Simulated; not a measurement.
# The self-interstitial Br_i (6-fold void) in SrBr2 (Pnma) at charge +1, part 2 of 2

Wanted: the geometry of Br_i (6-fold void) at charge +1 in SrBr2 (Pnma), and the states that it brings. We take a cell of 72 host atoms with 1 Br put in.

Plane-wave PAW DFT, PBEsol; relaxation and single points of a defect supercell at fixed charge in a uniform background.

So far: The structure; Geometry, PBEsol.

## 2. Geometry, PBEsol (continued)

Level of this step: plane-wave PAW DFT, PBEsol; relaxation of all atoms of a defect supercell at fixed charge in a uniform background; PAW set soft_1.

Step by step:

```
step  energy less that of the first step (eV)  largest force component (eV/Å)
   1                                   0.0000                          1.2889
   2                                  -0.6913                          0.4170
   3                                  -0.7937                          0.2660
   4                                  -0.9046                          0.3327
   5                                  -1.0529                          0.3227
   6                                  -1.1695                          0.4347
   7                                  -1.2905                          0.1545
   8                                  -1.3683                          0.2360
   9                                  -1.3519                          0.7941
  10                                  -1.4359                          0.2812
  11                                  -1.4859                          0.0986
  12                                  -1.5242                          0.0675
  13                                  -1.5307                          0.1360
  14                                  -1.5345                          0.0232
  15                                  -1.5351                          0.0266
  16                                  -1.5353                          0.0111
```

Relaxation step 9 was tried and not accepted.

The atoms that moved most (Å, from the sites as typed, ahead of the random displacement, the mean shift of all atoms taken out):

```
atom      dx      dy      dz  length
Br73   0.333   0.000   0.861   0.924
Br55  -0.658   0.000  -0.047   0.659
Sr51   0.258   0.000  -0.383   0.462
Br35   0.020  -0.390   0.145   0.416
Br59   0.020   0.390   0.145   0.416
Br29  -0.165   0.215  -0.097   0.288
Br53  -0.164  -0.215  -0.098   0.287
Br57   0.222   0.000  -0.123   0.254
```

The largest force component ends at 0.0111 eV/Å, within the tolerance of 0.02 eV/Å. The energy fell by 1.54 eV, counted from the randomly displaced start.

Neighbours of Br73 at the end:

```
atom  distance (Å)
Br55         2.488
Br57         2.649
Br35         3.153
Br59         3.154
Sr28         3.291
Sr52         3.292
Sr61         3.427
Br34         3.557
Br58         3.557
Br54         3.613
```

Among the atoms that came to bonding distance: Br55–Br73 2.49 Å (from 3.38); Br57–Br73 2.65 Å (from 3.15).

## 3. Single point

Defect states can disperse in a cell of this size, so the energy is taken again at a 2×2×2 shifted mesh, on the relaxed structure. This run also reports how far each state near the gap is spread.

The sampling is now a 2×2×2 shifted mesh.

qp1.point/input.yaml reads:

```yaml
crystal:
  checkpoint: "../qp1.relax_smeared.run"
  host: checkpoint
total_charge: 1
basis:
  ecutwfc: 420
  xc_grid: 2
hamiltonian:
  xc: pbesol
  pseudopotentials: { kind: paw, paw: { folder: soft_1 }, xc_functional: pbe }
kpoints:
  mp_grid: { grid: [2, 2, 2], shift: [0.5, 0.5, 0.5] }
scf:
  occupations: { method: fermi_dirac, width: 0.01 }
  max_iter: 80
output:
  forces: true
  eigenvalues: true
  charged_corrections:
    epsilon: [3.26, 3.26, 3.29]
    static_epsilon: [6.43, 6.55, 6.35]
    defect_position: [0.824038, 0.75, 0.29641]
  eigenstates: { localisation: true }
  populations: true
  band_densities: [{ bands: [v1, v1] }, { bands: [c1, c1] }]
  write_density: true
  write_potential: true
  volumetric_format: npy
checkpoint:
  read: "../qp1.relax_smeared.run"
  write: "../qp1.point.run"
  compress: false
  write_wavefunctions: false
  write_every: 100000
```

On the command line:

```sh
$ dft run input.yaml --threads 8 --pin off --max-ram 15073MiB --backend cpu --events-out ev --progress --plain --runs-dir out
```

Numbers of over 12 decimals in the logs are rounded to 6 here.

Log:

```text
[...]
crystal.checkpoint: the structure is that of <dir>, a `relax` run, at its step 16: its result, under pbesol at a charge of 1 e; 73 atoms read, 0 with a starting moment; crystal.structure_sha256 for this input is
[...]
Crystal: 73 atoms, lattice volume = 2431.172 Å³
Basis set: ecut = 420 eV, 47533 PW (Γ), exchange–correlation on 160×192×216 points (8 copies of the dense FFT grid, shifted against one another)
Bands: 364, of which v1, the nominal top of the filled ones, is band 291 counted from 1 (290 counted from 0)
Symmetry: 1 space group operations
[...]
k-points: 4 of 8 (time reversal used)
[...]
iter 1 solved again at ethr=3.24e-7 eV; its pass at ethr=3.10e-3 eV (dr2=1.89e-3 eV) is discarded
SCF iter   1: F=—  HF=-218058.152644 eV  |F-HF|=—  |Δ(HF+E_count)|=         —  Δρ=1.06e-5  dr2=1.81e-6  ethr=3.24e-7  ⟨swp⟩=8.0  Hψ=14503  notcnv=0  defer=199
eigensolver tolerance schedule: the retry pair's looser diagonalisation over-reported the residual by 1039.51 of it (diagonalisation noise at 0.12 of the residual, at the tolerance the schedule requests for it); [...]
[...]
SCF iter   2: F=—  HF=-218058.152914 eV  |F-HF|=—  |Δ(HF+E_count)|=   2.71e-4  Δρ=5.39e-6  dr2=5.12e-7  ethr=3.12e-10  ⟨swp⟩=3.5  Hψ=4274  notcnv=0
SCF iter   3: F=-218058.152914 eV  HF=-218058.152914 eV  |F-HF|=2.10e-9  |Δ(HF+E_count)|=   7.14e-8  Δρ=1.08e-6  dr2=3.68e-8  ethr=1.72e-11  ⟨swp⟩=14.8  Hψ=12858  notcnv=0
SCF 1 converged in 3 iterations: F = -218058.152914 eV  dr2 = 3.68e-8
[...]
SCF converged after 3 iterations
Free energy (F): -218058.152914 eV
[...]
Internal energy: -218058.152914 eV  (E = F + TS)
E sigma→0 (E₀):  -218058.152914 eV
Fermi energy:    3.709211 eV
[...]
--- Forces (eV/Å), atoms counted from 1 ---
  atom   1  Sr     0.00073753    -0.00147413    -0.00085096
  atom   2  Sr    -0.00043280     0.00022134     0.00181580
  [... 25 atoms left out ...]
  atom  28  Sr    -0.00074384     0.00245490     0.00127585
  [... 5 atoms left out ...]
  atom  34  Br     0.00188597     0.00022786     0.00067263
  [... 14 atoms left out ...]
  atom  49  Sr    -0.00035732    -0.00012028    -0.00113412
  [... 2 atoms left out ...]
  atom  52  Sr     0.00006653    -0.00210531     0.00139718
  [... 1 atom left out ...]
  atom  54  Br     0.00222640    -0.00034036     0.00067271
  atom  55  Br     0.01077288    -0.00022800    -0.00493768
  [... 1 atom left out ...]
  atom  57  Br     0.00017147    -0.00072960     0.00027904
  atom  58  Br     0.00155170    -0.00045040     0.00090740
  atom  59  Br     0.00081815    -0.00270414    -0.00283110
  [... 13 atoms left out ...]
  atom  73  Br    -0.00951705     0.00203684     0.00306019
  max |Σ_I F_I| component: 4.37e-5 eV/Å
[...]
F Makov-Payne    = n/a  (the rows are of the electrons' constant alone; dft place-levels tells what screens the charge)
[...]
--- Band table (eV) ---
[...]
[... further k-points left out ...]
--- Löwdin populations: 73 sites ---
  site symbol       q [e]
     0     Sr      8.4060
     1     Sr      8.4071
  [... 25 atoms left out ...]
    27     Sr      8.4034
  [... 5 atoms left out ...]
    33     Br      7.6804
  [... 14 atoms left out ...]
    48     Sr      8.4076
  [... 2 atoms left out ...]
    51     Sr      8.4034
  [... 1 atom left out ...]
    53     Br      7.6754
    54     Br      7.2224
  [... 1 atom left out ...]
    56     Br      7.3373
    57     Br      7.6804
    58     Br      7.6784
  [... 13 atoms left out ...]
    72     Br      6.9866
  spilling = 0.009718 (of n_electrons = 582.000000)
--- Band densities, each state counted as filled ---
  window                                       electrons  max residual (eV)  cut levels
  bands: [v1, v1]                               2.000000             2.0e-9           0
  bands: [c1, c1]                               2.000000             3.0e-5           0
```

The job ended after 6.5 min (8 threads of Arm Neoverse N1, shared host; peak memory 13 GiB).

Under PBEsol at a 2×2×2 shifted mesh the largest force component on this structure is 0.01 eV/Å.

States next to the filling edge at the first k-point, on the run's own zero (eigenstates.tsv). The participation number counts the atoms that a state is spread over, of 73; bands count from 0.

```
spin  band  energy (eV)  occupation  participation  largest share on  share
both   285        2.828        2.00           28.4              Br10   0.11
both   286        2.849        2.00           27.8              Br43   0.10
both   287        2.861        2.00           29.4              Br19   0.09
both   288        2.895        2.00           22.4              Br24   0.12
both   289        2.906        2.00           27.2              Br12   0.09
both   290        2.992        2.00           14.5              Br24   0.17
both   291        4.430        0.00            3.4              Br73   0.38
both   292        7.790        0.00           64.9              Sr52   0.03
both   293        7.962        0.00           48.7              Sr28   0.06
both   294        8.003        0.00           55.2              Sr51   0.05
both   295        8.061        0.00           42.7              Sr26   0.08
```

Under PBEsol at the first k-point of a 2×2×2 shifted mesh, the highest filled state is spread over 15 of 73 atoms, and the lowest empty one, 1.44 eV above it, is spread over 3 of 73 atoms.

Löwdin populations of the atoms near the centre, and their excess over far atoms of the same element, which can also hold differences between inequivalent host sites (the log counts sites from 0):

```
atom  distance from the centre (Å)  electrons  excess
Br73                          0.93      6.987  -0.688
Br55                          2.73      7.222  -0.453
Br54                          2.81      7.675   0.000
Br57                          2.90      7.337  -0.338
Br58                          3.04      7.680   0.005
Br34                          3.04      7.680   0.005
Sr52                          3.04      8.403  -0.003
Sr28                          3.05      8.403  -0.003
```

Smooth density of the highest filled band in the ac plane at fractional y = 0.750, through the centre, with atoms of Sr and Br within 0.45 Å of it.

Ten even steps from '0' (-9.20 × 1e-3 Å⁻³) to '9' (3.43 × 1e-3 Å⁻³), each cell a mean:
```
77777777777777777777777777777777
77777777777777777777777777777777
77777777777777777777777777777777
77778887777777777777777777777777
77877787777777777777777777777777
77888777777777777777777777777777
77777777777777777777777777777777
77777777777777777777787777777777
77777777777777777777777777777777
77777877777777777777777777777777
78877887777777777777777777777777
78887777777777777777777777777777
77777777777777777777777777777777
77777777777777777777777777788777
77777777777777777777777778889977
77777777777777777777777778504877
77777777777777777777777778998877
77777777777777777777777777777777
77777777777777777777877777777777
77777777777777777777777777777777
77777777777777777777777777777777
77777777777777777777777777777777
77777777777777777777777777777777
77777777777777777777777777777777
```
Columns run along a (11.2 Å), rows up along c (15.4 Å). Atoms in or near the plane, at fractional coordinates: Sr at (0.84, 0.06), Sr at (0.36, 0.16), Br at (0.62, 0.19), Br at (0.07, 0.31), Br at (0.12, 0.06), Br at (0.65, 0.43), Sr at (0.85, 0.57), Sr at (0.33, 0.68), Br at (0.61, 0.69), Br at (0.12, 0.81), Br at (0.11, 0.55), Br at (0.62, 0.94), Br at (0.85, 0.35).

Smooth density of the lowest empty band in the ac plane at fractional y = 0.750, through the centre, with atoms of Sr and Br within 0.45 Å of it.

Values in Å⁻³, 13 rows by 16 columns, each cell a mean:
```
0.00 0.00 0.00 0.00 0.00 0.00 0.00 0.00 0.00 0.00 0.00 0.00 0.00 0.00 0.00 0.00
0.00 0.00 0.00 0.00 0.00 0.00 0.00 0.00 0.00 0.00 0.00 0.00 0.00 0.00 0.00 0.00
0.00 0.00 0.00 0.00 0.00 0.00 0.00 0.00 0.00 0.00 0.00 0.00 0.00 0.00 0.00 0.00
0.00 0.00 0.00 0.00 0.00 0.00 0.00 0.00 0.00 0.00 0.00 0.00 0.00 0.00 0.00 0.00
0.00 0.00 0.00 0.00 0.00 0.00 0.00 0.00 0.00 0.00 0.00 0.00 0.00 0.00 0.00 0.00
0.00 0.00 0.00 0.00 0.00 0.00 0.00 0.00 0.00 0.00 0.00 0.00 0.00 0.00 0.00 0.00
0.00 0.00 0.00 0.00 0.00 0.00 0.00 0.00 0.03 0.08 0.03 0.01 0.00 0.00 0.00 0.00
0.00 0.00 0.00 0.00 0.00 0.00 0.00 0.00 0.03 0.07 0.06 0.10 0.05 0.08 0.02 0.01
0.15 0.03 0.08 0.03 0.00 0.00 0.00 0.00 0.00 0.00 0.01 0.01 0.16 0.10 0.27 0.06
0.07 0.04 0.10 0.03 0.01 0.00 0.00 0.00 0.00 0.00 0.00 0.00 0.00 0.01 0.04 0.01
0.00 0.00 0.01 0.00 0.00 0.00 0.00 0.00 0.00 0.00 0.00 0.00 0.00 0.00 0.00 0.00
0.00 0.00 0.00 0.00 0.00 0.00 0.00 0.00 0.00 0.00 0.00 0.00 0.00 0.00 0.00 0.00
0.00 0.00 0.00 0.00 0.00 0.00 0.00 0.00 0.00 0.00 0.00 0.00 0.00 0.00 0.00 0.00
```
Columns run along a (11.2 Å), rows up along c (15.4 Å). Atoms in or near the plane, at fractional coordinates: Sr at (0.84, 0.06), Sr at (0.36, 0.16), Br at (0.62, 0.19), Br at (0.07, 0.31), Br at (0.12, 0.06), Br at (0.65, 0.43), Sr at (0.85, 0.57), Sr at (0.33, 0.68), Br at (0.61, 0.69), Br at (0.12, 0.81), Br at (0.11, 0.55), Br at (0.62, 0.94), Br at (0.85, 0.35).

Electrostatic potential energy in the ac plane at fractional y = 0.750, through the centre, with atoms of Sr and Br within 0.45 Å of it. With pseudopotentials it is smooth inside the atoms' cores, unlike the true potential.

Ten even steps from '_' (-68 eV) to '@' (10 eV), each cell a mean:
```
@@@@@@@@@@@@@@@@@@@@@@@@@@@@@@@@@@@@**--::==##@@@@@@@@@@@@@@@@@@
@@@@@@@@@@@@@@@@@@@@@@@@@@@@@@@@@@%%==..__::**@@@@@@@@@@@@@@@@@@
@@@@@@@@@@@@@@@@@@@@@@@@@@@@@@@@@@@@%%****##%%@@@@@@@@@@@@@@@@@@
@@@@##++==**%%@@@@@@@@@@@@@@@@@@@@@@@@@@@@@@@@@@@@@@@@@@@@@@@@@@
@@%%==..__::**@@@@@@@@@@@@@@@@@@@@@@@@@@@@@@@@@@@@@@@@@@@@@@@@@@
@@@@##++==**%%@@@@@@%%%%@@@@@@@@@@@@@@@@@@@@@@@@@@@@@@@@@@@@@@@@
@@@@@@@@@@@@@@@@%%++----++%%@@@@@@%%++----**%%@@@@@@@@@@@@@@@@@@
@@@@@@@@@@@@@@%%**________**%%@@@@##::____--##@@@@@@@@@@@@@@@@@@
@@@@@@@@@@@@@@@@%%++::::++%%@@@@@@%%##++++##@@@@@@%%######%%@@@@
@@%%##++++##@@@@@@%%%%%%%%@@@@@@@@@@@@@@@@@@@@@@%%==____..++%%@@
@@##::____--##@@@@@@@@@@@@@@@@@@@@@@@@@@@@@@@@@@##--______++%%@@
@@%%++----++%%@@@@@@@@@@@@@@@@@@@@@@@@@@@@@@@@@@%%%%****##%%@@@@
@@@@@@@@@@@@@@@@@@@@@@@@@@@@@@@@@@@@%%**====**%%@@@@@@@@@@@@@@@@
@@@@@@@@@@@@@@@@@@@@@@@@@@@@@@@@@@@@**::____::##@@@@@@%%@@@@@@@@
@@@@@@@@@@@@@@@@@@@@@@@@@@@@@@@@@@@@%%**====**%%%%##==--==**%%@@
##====++##@@@@@@@@@@@@@@@@@@@@@@@@@@@@@@@@@@@@@@%%++..____==%%%%
==____..++%%@@@@@@@@@@@@@@@@@@@@@@@@@@@@@@@@@@@@@@%%**==++##%%%%
##++==++##@@@@@@@@@@@@@@@@@@@@@@@@@@@@%%%%@@@@@@@@@@@@@@@@@@@@@@
@@@@@@@@@@@@@@@@@@%%######%%@@@@@@%%++::::==%%@@@@@@@@@@@@@@@@@@
@@@@@@@@@@@@@@@@%%++..____==%%@@@@##--____::##@@@@@@@@@@@@@@@@@@
@@@@@@@@@@@@@@@@%%++______--##@@@@@@%%****##@@@@@@%%%%%%%%@@@@@@
@@%%**====**%%@@@@%%##****%%%%@@@@@@@@@@@@@@@@%%##==....--##%%@@
@@##--____--##@@@@@@@@@@@@@@@@@@@@@@@@@@@@@@@@%%**..____..**%%@@
@@%%**====**%%@@@@@@@@@@@@@@@@@@@@@@@@@@@@@@@@@@%%**====**%%@@@@
```
Columns run along a (11.2 Å; values clipped at the 3rd and 97th percentile), rows up along c (15.4 Å). Atoms in or near the plane, at fractional coordinates: Sr at (0.84, 0.06), Sr at (0.36, 0.16), Br at (0.62, 0.19), Br at (0.07, 0.31), Br at (0.12, 0.06), Br at (0.65, 0.43), Sr at (0.85, 0.57), Sr at (0.33, 0.68), Br at (0.61, 0.69), Br at (0.12, 0.81), Br at (0.11, 0.55), Br at (0.62, 0.94), Br at (0.85, 0.35).

From the caveats of place-levels on the PBEsol run of this state at a 2×2×2 shifted mesh, each cut to its opening words:

- charge +1: it parts from the run at its places by a charge that spreads by about 2 Å along one vector (1.9 Å or more is wide), by the spins about the atoms, where the [...]

## 4. Summary of results

```json
{"charge": "+1", "total moment": "none, the run has no spin polarisation", "energy gained in the first finished relaxation of this state as set up": "1.54 eV, from the start as set up", "largest displacement from the places given at the start": "0.92 Å", "neighbours of Br73": "Br 2.49, Br 2.65, Br 3.15, Br 3.15, Sr 3.29, Sr 3.29 Å", "highest filled state at the first k-point": "spread over 15 of 73 atoms", "lowest empty state at the first k-point": "1.44 eV above it, spread over 3 of 73 atoms"}
```

In words: At charge +1 the cell relaxes by 1.54 eV from its start (a figure that depends in part on that start) in its first finished relaxation; after the last one (PBEsol) atoms stand up to 0.92 Å from the places given at the start; at the first k-point the highest filled state is spread over 15 of 73 atoms and the lowest empty one lies 1.44 eV above it. place-levels (PBEsol) holds charge +1 at 0 μB (lowest) and 2 μB (0.46 eV over the lowest), and puts (+1/0) at 0.49 eV above the valence top, with a gap of 4.42 eV. The energy fell by 1.535 eV from the randomly displaced start; against the sites as typed, Br73 ends farthest off, by 0.92 Å, once the mean shift is taken out. Br73 ends 0.93 Å from where it was put, so the defect's name tells the start alone. Against a neutral run at the same places, place-levels reads the difference in charge as wide (2.00 Å where it is widest against the cell, wide from 1.94 Å); the carrier so read can be that of either run. Fixed occupations did not converge here, and a width of 0.01 eV did. What this leaves open: PBEsol makes the gap too small and tends to spread out bound carriers.

[Logs are printed without paths, hosts, clocks, repeated set-up lines and the standing remarks that a program may print on its own settings, such as how far it seeks lower states.]

[Hosts, paths, dates, database ids (printed as entryN), source tags and the programs' standing remarks are cut or masked in the printed files.]

[A defect's name tells the site on which it was built; relaxed atoms can leave that site.]

[For some hosts the program warned that the k-mesh of the response run may be too coarse for force constants and the static dielectric constant; such warnings are not shown here.]
